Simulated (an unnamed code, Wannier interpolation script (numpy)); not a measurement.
# VRu: Hall response under strain, part 2 of 2

Aim: follow the Hall conductivities of VRu as the cell is strained.

unnamed code; PBE, plane waves, spinors with spin–orbit coupling; Wannier interpolation.

So far. Step 5 (Self-consistent run, the unnamed code): The largest moment ends at 0.43 μB, far under the largest typed one. Step 6 (The Wannier set): The run wrote the overlaps, projections and energies for the next step.

## Step 7: Berry-phase sums

Level of this step: Wannier interpolation of PBE plane-wave DFT on spinors with spin-orbit coupling, norm-conserving fully relativistic potentials; rigid bands, intrinsic parts; majority spin along the axis (Wannier interpolation script (numpy)).

The script again builds its own model from the overlaps and sums it.

Input file berry.in:

```
seed = w
model = projections
fermi_energy = 20.04042
temperature = 100
threads = 2
electrons = 13
moments = -0.000 -0.000 0.431  -0.000 0.000 -0.027
meshes = 15 15 12  35 35 28  55 55 44
reduce_mesh = true
outer_window = 12.09 62.08
frozen_window = 12.09 23.04
subspace_iterations = 15
spread_steps = 150
start = atomic
broadening = 0.05
plane = -0.0 -0.5 -0.5  0 1 0  0 0 1
plane_points = 61
node_window = 0.2
node_mesh = 14
tight_binding_limit = true
bands_file = bands.tsv
path = 0 0 0  0 0.5 0  0.5 0.5 0  0 0 0  0 0 0.5  0 0.5 0.5
check_window = 1.5
```

Run with:

```
python berry.py berry.in
```

Numbers of over 12 decimals in the logs are rounded to 6 here.

The log of the run:

```text
Wannier interpolation of Berry-phase quantities

 bands 86, functions 36, k-points 100 (5 5 4), neighbours 6
 states in the outer window: 64 to 69; frozen: 20 to 24
 subspace: Omega_I = 27.5098 A^2 after 15 iterations; least singular value of the projections 3.89e-02; spread descent 150 steps; share on the trial orbitals 0.9876
 total spread 33.5427 A^2
   n      centre (A)                     spread (A^2)
   1    2.1855    1.4846    1.5783     1.0394
   2    0.7832    1.4855    1.5785     1.0544
   3    1.4866    1.4864    2.2802     1.0319
   4    1.4866    1.4864    0.8723     1.0357
   5    0.7877    1.4895    1.5786     1.0391
   6    2.1899    1.4877    1.5784     1.0545
[...]
sums are averaged over 16 operations of the point group (8 with time reversal)
 Fermi level of the model for 13 electrons at 100 K: 20.0539 eV (+13 meV from the typed one)

 bands on the path within 1.5 eV of the Fermi level: miss against the run's own, r.m.s. 11.5 meV, largest 93 meV (1253 levels)
 model ready after 22 s

 anomalous Hall conductivity at the Fermi level (S/cm)
   mesh            T = 0: yz          zx          xy    |  T: yz          zx          xy       seconds   points summed
   15   15   12          0.0         0.0      -366.0  |         0.0         0.0      -472.6       3.4      2700
   35   35   28          0.0         0.0      -855.2  |         0.0         0.0      -730.6       4.8      4000
   55   55   44          0.0         0.0      -467.4  |         0.0         0.0      -622.3      14.9     12600
 mesh 15 15 12: spin Hall z:xy x:yz y:zx     256.3    -368.9     -36.6; orbital    5694.8    4340.2    2898.1; Nernst   0.000   0.000   4.554
 mesh 35 35 28: spin Hall z:xy x:yz y:zx     313.1    -356.8      60.2; orbital    5429.9    4400.9    4003.0; Nernst   0.000   0.000   0.739
 mesh 55 55 44: spin Hall z:xy x:yz y:zx     315.8    -440.9     -19.6; orbital    5388.2    4815.4    4143.2; Nernst   0.000   0.000   2.795
 without the off-diagonal position elements, mesh 35 35 28, at T:         0.0         0.0      -728.2
 largest part removed by the averaging on the shifted mesh 15 15 12 (noise of model and mesh): ahc 146, shc 357, ohc 909

 at the Fermi level, T = 100 K: states below 13.000, density of states 3.608 /eV a cell
 anomalous Nernst conductivity yz zx xy (A/(m K)):     0.000     0.000     2.795
 plasma energies xx yy zz (eV):    5.989    5.989    5.329
 spin moment of the model (muB):    0.000    0.000    0.539
 orbital moment about the atoms (muB):   0.0000   0.0000  -0.0075
 spin Hall conductivity ((hbar/e) S/cm); rows current, columns field
   x         0.0        0.0        0.0
             0.0        0.0     -440.9
             0.0       19.6        0.0
   y         0.0        0.0      440.9
             0.0        0.0        0.0
           -19.6        0.0        0.0
   z         0.0      315.8        0.0
          -315.8        0.0        0.0
             0.0        0.0        0.0
 orbital (atom-centred) Hall conductivity ((hbar/e) S/cm); rows current, columns field
   x         0.0        0.0        0.0
             0.0        0.0     4815.4
             0.0    -4143.2        0.0
   y         0.0        0.0    -4815.4
             0.0        0.0        0.0
          4143.2        0.0        0.0
   z         0.0     5388.2        0.0
         -5388.2        0.0        0.0
             0.0        0.0        0.0
[...]
curvature map on 61 x 61 points: largest |Omega| x y z (A^2)       14.0      244.7      294.1

 touching points of neighbouring bands within 0.2 eV: 40 found (10 s; the search isn't exhaustive)
    k (fractional)              lower band  E-EF (eV)  Chern number
   0.0161  -0.0610   0.5000       16       0.122 line or unresolved
  -0.0608   0.0012   0.5000       16       0.112 line or unresolved
  -0.1991   0.4457   0.0000       14       0.028 line or unresolved
   0.4436  -0.2034   0.0000       14       0.054 line or unresolved
  -0.0010  -0.3077  -0.2580       14       0.004 line or unresolved
  -0.3077   0.0010  -0.2580       14       0.004 line or unresolved
   0.4422   0.2146   0.0000       14       0.121 line or unresolved
   0.2070   0.4426   0.0000       14       0.076 line or unresolved
  -0.4278   0.1157  -0.0300       16       0.180 line or unresolved
   0.1154  -0.4287  -0.0291       16       0.179 line or unresolved
   0.2142  -0.1459  -0.4998       13      -0.087 line or unresolved
  -0.1579   0.2129   0.4999       13      -0.046 line or unresolved
   0.1207   0.1203   0.1253       13       0.178 line or unresolved
  -0.2136  -0.1518  -0.4999       13      -0.067 line or unresolved
   0.1823  -0.4852   0.0000       14      -0.069 line or unresolved
  -0.4947   0.1561   0.5000       12      -0.198 line or unresolved
  -0.1205  -0.1206  -0.1251       13       0.179 line or unresolved
   0.1555  -0.4935  -0.5000       12      -0.198 line or unresolved
   0.2223  -0.1243  -0.5000       15       0.139 line or unresolved
  -0.1283   0.2218  -0.5000       15       0.151 line or unresolved
   0.0046  -0.3044  -0.1851       16       0.180 line or unresolved
  -0.1726   0.0000  -0.2472       14       0.073       +1
   0.0000  -0.1726  -0.2472       14       0.073       +1
  -0.2005  -0.3545  -0.1412       13       0.092 line or unresolved
   0.1470   0.2140  -0.4997       13      -0.083 line or unresolved
   0.2130   0.1573   0.5000       13      -0.048 line or unresolved
  -0.3695  -0.1980   0.1433       13       0.051 line or unresolved
  -0.4539  -0.1886  -0.1458       13      -0.120 line or unresolved
  -0.2003   0.3556   0.1413       13       0.089 line or unresolved
  -0.1502  -0.3170   0.0000       15       0.002 line or unresolved
   0.1518   0.2136  -0.4999       13      -0.067 line or unresolved
  -0.3169  -0.1502   0.0000       15       0.002 line or unresolved
   0.2135   0.1526   0.4999       13      -0.064 line or unresolved
   0.1551   0.2928   0.0000       13      -0.115 line or unresolved
   0.2928   0.1544   0.0000       13      -0.117 line or unresolved
  -0.1805   0.4983   0.1548       13      -0.172 line or unresolved
  -0.1619   0.2124   0.5000       13      -0.032 line or unresolved
   0.1183  -0.1183  -0.1397       13       0.138 line or unresolved
   0.4524  -0.1887   0.1458       13      -0.117 line or unresolved
   0.2237   0.1062   0.5000       15       0.090 line or unresolved

 done after 63 s
```

Elapsed: 64 s, on 2 threads of Arm Neoverse V2, shared host; peak memory 0.43 GiB; 92 s of CPU time.

The model follows the run's bands within 1.5 eV of the Fermi energy to 12 meV r.m.s. and 93 meV at worst, inside the 50 and 400 meV that were set as limits.

On the meshes from coarse to fine the Hall conductivity along the spin axis at 100 K reads -473, -731 and -622 S/cm. The last step changes it by about 17 %, so the sum is not converged.

On the meshes from coarse to fine the spin Hall component z:xy at 100 K reads 256, 313 and 316 (hbar/e) S/cm. The last step changes it by under 1 %.

## Step 8: The other members

The remaining members follow the same steps, on meshes that follow the cell. Their meshes and the values on the three meshes of the zone sum are listed; a run whose values don't stand shows the reason.

| run | SCF mesh | Wannier mesh | finest sum | net moment (μB) | Hall value where the run is magnetic, else spin Hall, on the three meshes |
| --- | --- | --- | --- | --- | --- |
| axial strain +0.020 | 7×7×7 | 5×5×4 | 55×55×44 | 0.36 | -143, -256, -359 |
| axial strain +0.080 | 7×7×6 | 5×5×4 | 55×55×44 | 0.49 | -143, 55, 160 |

## Step 9: Side by side

| run | Hall conductivity along the spin axis (S/cm) | spin Hall conductivity ((hbar/e) S/cm) | miss along the path near the Fermi energy, r.m.s. (eV) | core-minutes |
| --- | --- | --- | --- | --- |
| unstrained | -328 | 185 | 0.0174 | 7.4 |
| volume strain +0.030 | -622 | 316 | 0.0115 | 6.9 |
| axial strain +0.020 | -359 | 143 | 0.0160 | 7.4 |
| axial strain +0.080 | 160 | 173 | 0.0121 | 13 |

The runs together. The anomalous Hall conductivity by shift of the Fermi energy, zero at the neutral filling:

| shift of the Fermi energy (eV) | unstrained (S/cm) | volume strain +0.030 (S/cm) | axial strain +0.020 (S/cm) | axial strain +0.080 (S/cm) |
| --- | --- | --- | --- | --- |
| -1.50 | 84.8 | 138 | 77.4 | 503 |
| -1.35 | -84.4 | 108 | 87.6 | 540 |
| -1.20 | 13.1 | 92.7 | 69.7 | 434 |
| -1.05 | 10 | 40.8 | 74.1 | 42.6 |
| -0.90 | 16.1 | 11.1 | 30.3 | 43.5 |
| -0.75 | 1.2 | 8 | 8.9 | 434 |
| -0.60 | 0.9 | 1.6 | 16 | 79.9 |
| -0.45 | -6.2 | -1.5 | 11.7 | -181 |
| -0.30 | 126 | 180 | 10.6 | 33.1 |
| -0.15 | 24.3 | 13.5 | 57.1 | -219 |
| 0.00 | -328 | -622 | -359 | 160 |
| 0.15 | -1100 | -681 | -34 | 595 |
| 0.30 | 307 | 67.4 | -252 | 264 |
| 0.45 | -625 | -329 | -550 | -505 |
| 0.60 | 520 | 56.8 | 502 | -262 |
| 0.75 | 5426 | -577 | -266 | -143 |
| 0.90 | -419 | -255 | 66.1 | -248 |
| 1.05 | 416 | 603 | 611 | -256 |
| 1.20 | 558 | 283 | -373 | -284 |
| 1.35 | -176 | 319 | 770 | 131 |
| 1.50 | 389 | 135 | 284 | -652 |

## Step 10: Results

```
Hall conductivity along the spin axis, unstrained           : -328 S/cm, in doubt
Hall conductivity along the spin axis, volume strain +0.030 : -622 S/cm, in doubt
Hall conductivity along the spin axis, axial strain +0.020  : -359 S/cm, in doubt
Hall conductivity along the spin axis, axial strain +0.080  : 160 S/cm, in doubt
```

**Reading.** The Hall conductivity along the spin axis spans -622 to 160, but some of these values are in doubt, so no trend is shown. Atoms moved with the cell and were not relaxed. At volume strain -0.060 the moments fell under 0.15 μB, and no Hall sum was made. In doubt for unstrained: the Hall value (not converged in the mesh; on the coarsest mesh the averaging over the point group removed a part that isn't small against it) and the spin Hall value (not converged in the mesh; on the coarsest mesh the averaging over the point group removed a part that isn't small against it). In doubt for volume strain +0.030: the Hall value (not converged in the mesh) and the spin Hall value (on the coarsest mesh the averaging over the point group removed a part that isn't small against it). In doubt for axial strain +0.020: the Hall value (not converged in the mesh) and the spin Hall value (on the coarsest mesh the averaging over the point group removed a part that isn't small against it). In doubt for axial strain +0.080: the Hall value (not converged in the mesh) and the spin Hall value (on the coarsest mesh the averaging over the point group removed a part that isn't small against it). The net moments of the self-consistent runs, an atom, are 0.18 μB (unstrained), 0.23 μB (volume strain +0.030), 0.18 μB (axial strain +0.020), 0.24 μB (axial strain +0.080) and 0.07 μB (volume strain -0.060). The last mesh step of the sums reaches 429 S/cm, and differences under that aren't resolved. The key l_leaves_out is set in some of the runs alone, so the orbital Hall values in their logs rest on different operators. Some of the Wannier steps also ran the program's own minimisation, which adds to their cost and isn't used in the sums. Axial strain changes the main axis by the stated share at fixed volume. Only the intrinsic part is computed; wherever there are carriers, scattering adds side-jump and skew parts of either sign. The moments ended far under the typed ones, so the state and its Hall response may hang strongly on the settings.

[Logs and program files are shortened in this print: banners, set-up blocks, solver, clock and traceback lines can be left out without a mark of their own.]

[Logs are printed without paths, hosts, clocks, repeated set-up lines and the standing remarks that a program may print on its own settings, such as how far it seeks lower states.]

[Hosts, paths, dates, database ids (printed as entryN), source tags and the programs' standing remarks are cut or masked in the printed files.]

[Where a cell is said to come from a database of computed structures, the database is the Materials Project.]

[Lattice constants of own cells that a recipe calls measured were typed without a cited source.]
